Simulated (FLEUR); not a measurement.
# Collinear magnetic orders of TiSe2 with FLEUR, part 2 of 3

A self-consistent run ends on one state, which hangs on the start. Several orders of TiSe2 are started in FLEUR and their energies compared.

FLEUR MaX-R8.1; PBE with U = 3 eV on Ti d; all-electron FLAPW, Dirac cores, scalar-relativistic bands.

So far. Step 2 (Start 1: ferro +): After 29 cycles the seed has died away: no moment is left.

### 3. Start 2: antiferro q=(0,0,1/2) +-

Reversing part of the moments tests the sign of the couplings between them.

This order needs a doubled cell of 6 atoms. The mesh is halved along the doubled vector, so that both cells sample the same points. The k list default-1 (kpts.xml, not shown) is a Γ-centred 8×8×2 mesh.

inp.xml

```
<?xml version="1.0" encoding="UTF-8" standalone="no"?>
<fleurInput fleurInputVersion="0.39">
   <comment>
      TiSe2
   </comment>
   <calculationSetup>
      <cutoffs Kmax="3.6" Gmax="10.8" GmaxXC="10.8" numbands="0"/>
      <scfLoop itmax="120" minDistance="0.0001" maxIterBroyd="15" imix="Anderson" alpha="0.05" precondParam="0.0" spinf="2.0" sdNocoIR="T"/>
      <coreElectrons ctail="T" frcor="F" kcrel="0" coretail_lmax="0"/>
      <xcFunctional name="pbe" relativisticCorrections="F"/>
      <magnetism jspins="2"/>
      <soc l_soc="F" theta="0.0" phi="0.0" spav="F"/>
      <expertModes spex="0" secvar="F"/>
      <geometryOptimization l_f="F" forcealpha="1.0" forcemix="BFGS" epsdisp="0.00001" epsforce="0.00001"/>
      <ldaU l_linMix="F" mixParam="0.05" spinf="1.0"/>
   </calculationSetup>
   <cell>
      <bzIntegration valenceElectrons="88.0" mode="hist" fermiSmearingEnergy="0.00183747">
         <kPointListSelection listName="default-1"/>
         <xi:include xmlns:xi="http://www.w3.org/2001/XInclude" href="kpts.xml"> </xi:include>
      </bzIntegration>
      <xi:include xmlns:xi="http://www.w3.org/2001/XInclude" href="sym.xml"> </xi:include>
      <bulkLattice scale="1.0">
         <bravaisMatrix>
            <row-1>    6.6820715766044971     0.0000000000000000     0.0000000000000000</row-1>
            <row-2>   -3.3410357882927997     5.7868437352446076     0.0000000000000000</row-2>
            <row-3>    0.0000000000000000     0.0000000000000000    22.6918313041967963</row-3>
         </bravaisMatrix>
      </bulkLattice>
   </cell>
   <atomSpecies>
      <species name="Titanium (1.001" element="Ti" atomicNumber="22">
         <mtSphere radius="2.35" gridPoints="777" logIncrement="0.015"/>
         <atomicCutoffs lmax="8" lnonsphr="6"/>
         <electronConfig flipSpins="F">
            <coreConfig>(1s1/2) (2s1/2) (2p1/2) (2p3/2)</coreConfig>
            <valenceConfig>(3s1/2) (3p1/2) (3p3/2) (4s1/2) (3d3/2) (3d5/2)</valenceConfig>
            <stateOccupation state="(3d3/2)" spinUp="0.4" spinDown="0.4"/>
            <stateOccupation state="(3d5/2)" spinUp="1.1005" spinDown="0.0995"/>
         </electronConfig>
         <energyParameters s="4" p="4" d="3" f="4"/>
         <ldaU l="2" U="3.0" J="0.0" l_amf="F"/>
         <lo type="SCLO" l="0" n="3" eDeriv="0"/>
         <lo type="SCLO" l="1" n="3" eDeriv="0"/>
      </species>
      <species name="Titanium (-1.001" element="Ti" atomicNumber="22">
         <mtSphere radius="2.35" gridPoints="777" logIncrement="0.015"/>
         <atomicCutoffs lmax="8" lnonsphr="6"/>
         <electronConfig flipSpins="F">
            <coreConfig>(1s1/2) (2s1/2) (2p1/2) (2p3/2)</coreConfig>
            <valenceConfig>(3s1/2) (3p1/2) (3p3/2) (4s1/2) (3d3/2) (3d5/2)</valenceConfig>
            <stateOccupation state="(3d3/2)" spinUp="0.4" spinDown="0.4"/>
            <stateOccupation state="(3d5/2)" spinUp="0.0995" spinDown="1.1005"/>
         </electronConfig>
         <energyParameters s="4" p="4" d="3" f="4"/>
         <ldaU l="2" U="3.0" J="0.0" l_amf="F"/>
         <lo type="SCLO" l="0" n="3" eDeriv="0"/>
         <lo type="SCLO" l="1" n="3" eDeriv="0"/>
      </species>
      <species name="Selenium (Se)" element="Se" atomicNumber="34">
         <mtSphere radius="2.35" gridPoints="777" logIncrement="0.016"/>
         <atomicCutoffs lmax="8" lnonsphr="6"/>
         <electronConfig flipSpins="F">
            <coreConfig>(1s1/2) (2s1/2) (2p1/2) (2p3/2) (3s1/2) (3p1/2) (3p3/2)</coreConfig>
            <valenceConfig>(4s1/2) (3d3/2) (3d5/2) (4p1/2) (4p3/2)</valenceConfig>
            <stateOccupation state="(4p1/2)" spinUp="0.666667" spinDown="0.666667"/>
            <stateOccupation state="(4p3/2)" spinUp="1.333333" spinDown="1.333333"/>
         </electronConfig>
         <energyParameters s="4" p="4" d="3" f="4"/>
      </species>
   </atomSpecies>
   <atomGroups>
      <atomGroup species="Titanium (1.001">
         <relPos label="                   1">.0000000000 .0000000000 .0000000000</relPos>
         <force calculate="T" relaxXYZ="TTT"/>
      </atomGroup>
      <atomGroup species="Titanium (-1.001">
         <relPos label="                   2">.0000000000 .0000000000 1.000/2.000</relPos>
         <force calculate="T" relaxXYZ="TTT"/>
      </atomGroup>
      <atomGroup species="Selenium (Se)">
         <relPos label="                   3">1.000/3.000 -1.000/3.000 .1276000000</relPos>
         <relPos label="                   6">-1.000/3.000 1.000/3.000 -.1276000000</relPos>
         <force calculate="T" relaxXYZ="TTT"/>
      </atomGroup>
      <atomGroup species="Selenium (Se)">
         <relPos label="                   4">1.000/3.000 -1.000/3.000 -.3724000000</relPos>
         <relPos label="                   5">-1.000/3.000 1.000/3.000 .3724000000</relPos>
         <force calculate="T" relaxXYZ="TTT"/>
      </atomGroup>
   </atomGroups>
   <output dos="F" band="F" slice="F">
      <bandDOS minEnergy="-.5*Htr" maxEnergy="0.5*Htr" sigma="0.015" storeEVData="T"/>
      <plotting iplot="0" polar="F">
         <plot TwoD="T" vec1="  1.0  0.0  0.0" vec2="  0.0  1.0  0.0" vec3="  0.0  0.0  1.0" zero="  0.0  0.0  0.0" file="plot"/>
      </plotting>
      <moessbauerParams electricFieldGradient="F" isomerShift="F" coreHyperfine="F" valenceHyperfine="F"/>
   </output>
</fleurInput>
```

crystal.txt

```
TiSe2
&input film=F cartesian=F /
3.53600000001  0.00000000000  0.00000000000
-1.76800000000  3.06226582779  0.00000000000
0.00000000000  0.00000000000  12.00800000000
1.8897261246
1.0 1.0 1.0

6
22 0.00000000000  0.00000000000  0.00000000000 : 1.001
22 0.00000000000  0.00000000000  0.50000000000 : -1.001
34 0.33333333333  0.66666666667  0.12760000000
34 0.33333333333  0.66666666667  0.62760000000
34 0.66666666667  0.33333333333  0.37240000000
34 0.66666666667  0.33333333333  0.87240000000

&kpt div1=8 div2=8 div3=2 gamma=T /
```

Launch:

```sh
$ OMP_NUM_THREADS=1 inpgen -f crystal.txt > inpgen.log  # inp.xml is then edited as shown
$ OMP_NUM_THREADS=1 mpirun -n 4 fleur_MPI > fleur.log
```

Output:

```text
[banner, memory and clock lines left out]
Welcome to FLEUR        (www.flapw.de)
      MaX-Release 8.1          (www.max-centre.eu)

 ========== k-point set info ==========
 Selected k-point list: default-1
 k-point list type: mesh
 8 x 8 x 2
 Number of k points: 20

 ------------Calculation Setup---------------------------
 Number of PE/node        :            4
 Number of OMP-threads    :            1
 k-points in parallel     :            4
 pe's per k-point         :            1
 No of k-point loops      :            5
 Eigenvalue solver        :       lapack
 Number of basis functions:          742
 Approximate size of matrices (H+S) per k-point:         0.008 GB
 no density matrix found ... skipping LDA+U
 Reset of history
 Iteration:     1   Distance:       6.63612051 me/bohr^3
 Iteration:     2   Distance:       8.91151453 me/bohr^3
 Iteration:     3   Distance:       7.44727520 me/bohr^3
 Iteration:     4   Distance:       4.71693328 me/bohr^3
 Iteration:     5   Distance:       6.01909592 me/bohr^3
 Iteration:     6   Distance:       2.03240864 me/bohr^3
 Iteration:     7   Distance:       2.14534768 me/bohr^3
 Iteration:     8   Distance:       0.78213103 me/bohr^3
 Iteration:     9   Distance:       0.80374447 me/bohr^3
 Iteration:    10   Distance:       0.43850536 me/bohr^3
 Iteration:    11   Distance:       0.45956473 me/bohr^3
 Iteration:    12   Distance:       0.24235693 me/bohr^3
 Iteration:    13   Distance:       0.25658953 me/bohr^3
 Iteration:    14   Distance:       0.09355898 me/bohr^3
 Iteration:    15   Distance:       0.06141610 me/bohr^3
 Iteration:    16   Distance:       0.02632420 me/bohr^3
 Iteration:    17   Distance:       0.02349586 me/bohr^3
 Iteration:    18   Distance:       0.02231650 me/bohr^3
 Iteration:    19   Distance:       0.01586417 me/bohr^3
 Iteration:    20   Distance:       0.01043760 me/bohr^3
 Iteration:    21   Distance:       0.01345445 me/bohr^3
 Iteration:    22   Distance:       0.00524395 me/bohr^3
 Iteration:    23   Distance:       0.00316904 me/bohr^3
 Iteration:    24   Distance:       0.00189495 me/bohr^3
 Iteration:    25   Distance:       0.00041481 me/bohr^3
 Iteration:    26   Distance:       0.00040866 me/bohr^3
 Iteration:    27   Distance:       0.00025170 me/bohr^3
 Iteration:    28   Distance:       0.00023100 me/bohr^3
 Iteration:    29   Distance:       0.00006160 me/bohr^3

 ********************************************************************
 Run finished successfully
 Stop message:
   all done
 ********************************************************************

--- out.xml (last complete iteration) ---
<iteration numberForCurrentRun="   29" overallNumber="   29">
         [... left out ...]
         <bandgap value="0.0000000560" units="eV"/>
         <sumValenceSingleParticleEnergies value="-78.9405746638" units="Htr"/>
         <FermiEnergy value="0.2470799974" units="Htr"/>
         <valenceDensity>
            <mtCharges spin="1">
               <mtCharge atomType="1" total="5.0849586" s="1.0961543" p="3.0934603" d="0.8765540" f="0.0158642"/>
               <mtCharge atomType="2" total="5.0849562" s="1.0961543" p="3.0934603" d="0.8765516" f="0.0158642"/>
               <mtCharge atomType="3" total="7.2073575" s="0.8016524" p="1.3973009" d="5.0039144" f="0.0034402"/>
               <mtCharge atomType="4" total="7.2073581" s="0.8016524" p="1.3973014" d="5.0039144" f="0.0034402"/>
            </mtCharges>
            <mtCharges spin="2">
               <mtCharge atomType="1" total="5.0849562" s="1.0961543" p="3.0934603" d="0.8765516" f="0.0158642"/>
               <mtCharge atomType="2" total="5.0849586" s="1.0961543" p="3.0934603" d="0.8765540" f="0.0158642"/>
               <mtCharge atomType="3" total="7.2073581" s="0.8016524" p="1.3973014" d="5.0039144" f="0.0034402"/>
               <mtCharge atomType="4" total="7.2073576" s="0.8016524" p="1.3973009" d="5.0039144" f="0.0034402"/>
            </mtCharges>
            <spinDependentCharge spin="1" total="44.0000000" interstitial="5.0006539" mtSpheres="38.9993461"/>
            <spinDependentCharge spin="2" total="44.0000000" interstitial="5.0006539" mtSpheres="38.9993461"/>
            <totalCharge value="88.0000000000"/>
         </valenceDensity>
         [... left out ...]
         <magneticMomentsInMTSpheres units="muBohr">
            <globalMagMoment atomType="1" vec="0.00000   0.00000   0.00000"/>
            <localMagMoment atomType="1" vec="0.00000   0.00000   0.00000"/>
            <globalMagMoment atomType="2" vec="0.00000   0.00000   0.00000"/>
            <localMagMoment atomType="2" vec="0.00000   0.00000   0.00000"/>
            <globalMagMoment atomType="3" vec="0.00000   0.00000   0.00000"/>
            <localMagMoment atomType="3" vec="0.00000   0.00000   0.00000"/>
            <globalMagMoment atomType="4" vec="0.00000   0.00000   0.00000"/>
            <localMagMoment atomType="4" vec="0.00000   0.00000   0.00000"/>
         </magneticMomentsInMTSpheres>
         [... left out ...]
         <totalEnergy value="   -11428.5929965873" units="Htr">
            <sumOfEigenvalues value="    -6621.2265534579">
               <coreElectrons value="-6542.2859787942"/>
               <valenceElectrons value="-78.9405746638"/>
            </sumOfEigenvalues>
            <densityCoulombPotentialIntegral value="-17731.6119773369"/>
            <densityEffectivePotentialIntegral value="-18299.3069662906"/>
            <chargeDenXCDenIntegral value="-436.5922671525"/>
            <FockExchangeEnergyValence value="0.0000000000"/>
            <FockExchangeEnergyCore value="0.0000000000"/>
         [... left out ...]
            <dftUCorrection value="-0.0437294117"/>
            <tkbTimesEntropy value="0.0004125361"/>
            <freeEnergy value="-11428.5934091235"/>
            <extrapolationTo0K value="-11428.5932028554"/>
         </totalEnergy>
         [... left out ...]
         <ldaUDensityMatrixConvergence>
            <distance spin="1" distance="0.000006"/>
            <distance spin="2" distance="0.000006"/>
         </ldaUDensityMatrixConvergence>
         <densityConvergence units="me/bohr^3">
            <chargeDensity spin="1" distance="0.0000323318"/>
            <chargeDensity spin="2" distance="0.0000323468"/>
            <overallChargeDensity distance="0.0000616008"/>
            <spinDensity distance="0.0000197143"/>
         </densityConvergence>
      </iteration>
```

It took 84 s on 4 MPI ranks of Intel Xeon Platinum 8488C (Sapphire Rapids), shared host; peak memory 0.39 GiB.

The spin moment in the muffin-tin sphere vanishes on all atoms.

This step gave:

```
free energy                                                       : -310987.8695 eV
program's band gap on this mesh (in a metal only a level spacing) : 5.60e-8 eV
final state                                                       : non-magnetic
```

The moments were lost under the U: either the shell is closed or low-spin here, or a magnetic state was missed.

It ends in the same state without moments as the first start; the 1.1e-4 meV a seeded atom between them is numerical noise.

### 4. Order 3, typed as antiferro q=(0,1/2,0) +-

Reversing part of the moments tests the sign of the couplings between them.

The cell is doubled to 6 atoms to hold this order. The mesh is halved along the doubled vector, so that both cells sample the same points. The k list default-1 (kpts.xml, not shown) is a Γ-centred 8×4×4 mesh.

inp.xml: that of step 3 with these lines changed.

```diff
@@ -24,5 +24,5 @@
          <bravaisMatrix>
-            <row-1>    6.6820715766044971     0.0000000000000000     0.0000000000000000</row-1>
-            <row-2>   -3.3410357882927997     5.7868437352446076     0.0000000000000000</row-2>
-            <row-3>    0.0000000000000000     0.0000000000000000    22.6918313041967963</row-3>
+            <row-1>    6.6820715765855994     0.0000000000000000     0.0000000000000000</row-1>
+            <row-2>   -6.6820715765855994    11.5736874705270090     0.0000000000000000</row-2>
+            <row-3>    0.0000000000000000     0.0000000000000000    11.3459156520983981</row-3>
          </bravaisMatrix>
@@ -77,3 +77,3 @@
       <atomGroup species="Titanium (-1.001">
-         <relPos label="                   2">.0000000000 .0000000000 1.000/2.000</relPos>
+         <relPos label="                   2">.0000000000 1.000/2.000 .0000000000</relPos>
          <force calculate="T" relaxXYZ="TTT"/>
@@ -81,4 +81,4 @@
       <atomGroup species="Selenium (Se)">
-         <relPos label="                   3">1.000/3.000 -1.000/3.000 .1276000000</relPos>
-         <relPos label="                   6">-1.000/3.000 1.000/3.000 -.1276000000</relPos>
+         <relPos label="                   3">1.000/3.000 1.000/3.000 .2552000000</relPos>
+         <relPos label="                   6">-1.000/3.000 -1.000/3.000 -.2552000000</relPos>
          <force calculate="T" relaxXYZ="TTT"/>
@@ -86,4 +86,4 @@
       <atomGroup species="Selenium (Se)">
-         <relPos label="                   4">1.000/3.000 -1.000/3.000 -.3724000000</relPos>
-         <relPos label="                   5">-1.000/3.000 1.000/3.000 .3724000000</relPos>
+         <relPos label="                   4">1.000/3.000 -1.000/6.000 .2552000000</relPos>
+         <relPos label="                   5">-1.000/3.000 1.000/6.000 -.2552000000</relPos>
          <force calculate="T" relaxXYZ="TTT"/>
```

crystal.txt

```
TiSe2
&input film=F cartesian=F /
3.53600000000  0.00000000000  0.00000000000
-3.53600000000  6.12453165560  0.00000000000
0.00000000000  0.00000000000  6.00400000000
1.8897261246
1.0 1.0 1.0

6
22 0.00000000000  0.00000000000  0.00000000000 : 1.001
22 0.00000000000  0.50000000000  0.00000000000 : -1.001
34 0.33333333340  0.33333333340  0.25520000000
34 0.33333333335  0.83333333335  0.25520000000
34 0.66666666665  0.16666666665  0.74480000000
34 0.66666666660  0.66666666660  0.74480000000

&kpt div1=8 div2=4 div3=4 gamma=T /
```

Output:

```text
[banner, memory and clock lines left out]
Welcome to FLEUR        (www.flapw.de)
      MaX-Release 8.1          (www.max-centre.eu)

 ========== k-point set info ==========
 Selected k-point list: default-1
 k-point list type: mesh
 8 x 4 x 4
 Number of k points: 68

 [... set-up left out ...]
 no density matrix found ... skipping LDA+U
 Reset of history
 Iteration:     1   Distance:       6.72955643 me/bohr^3
 Iteration:     2   Distance:       8.87059507 me/bohr^3
 Iteration:     3   Distance:       7.44226684 me/bohr^3
 Iteration:     4   Distance:       4.77098665 me/bohr^3
[...]
[... left out ...]
            <freeEnergy value="-11428.5934091496"/>
            <extrapolationTo0K value="-11428.5932028748"/>
         </totalEnergy>
         [... left out ...]
         <ldaUDensityMatrixConvergence>
            <distance spin="1" distance="0.000016"/>
            <distance spin="2" distance="0.000016"/>
         </ldaUDensityMatrixConvergence>
         <densityConvergence units="me/bohr^3">
            <chargeDensity spin="1" distance="0.0000513135"/>
            <chargeDensity spin="2" distance="0.0000574166"/>
            <overallChargeDensity distance="0.0000974293"/>
            <spinDensity distance="0.0000486519"/>
         </densityConvergence>
      </iteration>
```

Elapsed: 4.3 min, on 4 MPI ranks; peak memory 0.68 GiB.

The spin moment in the muffin-tin sphere vanishes on all atoms.

This step gave:

* free energy: -310987.8695 eV
* program's band gap on this mesh (in a metal only a level spacing): 4.06e-8 eV
* final state: non-magnetic

The moments were lost under the U: either the shell is closed or low-spin here, or a magnetic state was missed.

It ends in the same state without moments as the first start; the 2.4e-4 meV a seeded atom between them is numerical noise.

(Continued in part 3 of 3.)

[Logs and program files are shortened in this print: banners, set-up blocks, solver, clock and traceback lines can be left out without a mark of their own.]

[Logs are printed without paths, hosts, clocks, repeated set-up lines and the standing remarks that a program may print on its own settings, such as how far it seeks lower states.]

[Hosts, paths, dates, database ids (printed as entryN), source tags and the programs' standing remarks are cut or masked in the printed files.]

[Where a cell is said to come from a database of computed structures, the database is the Materials Project.]
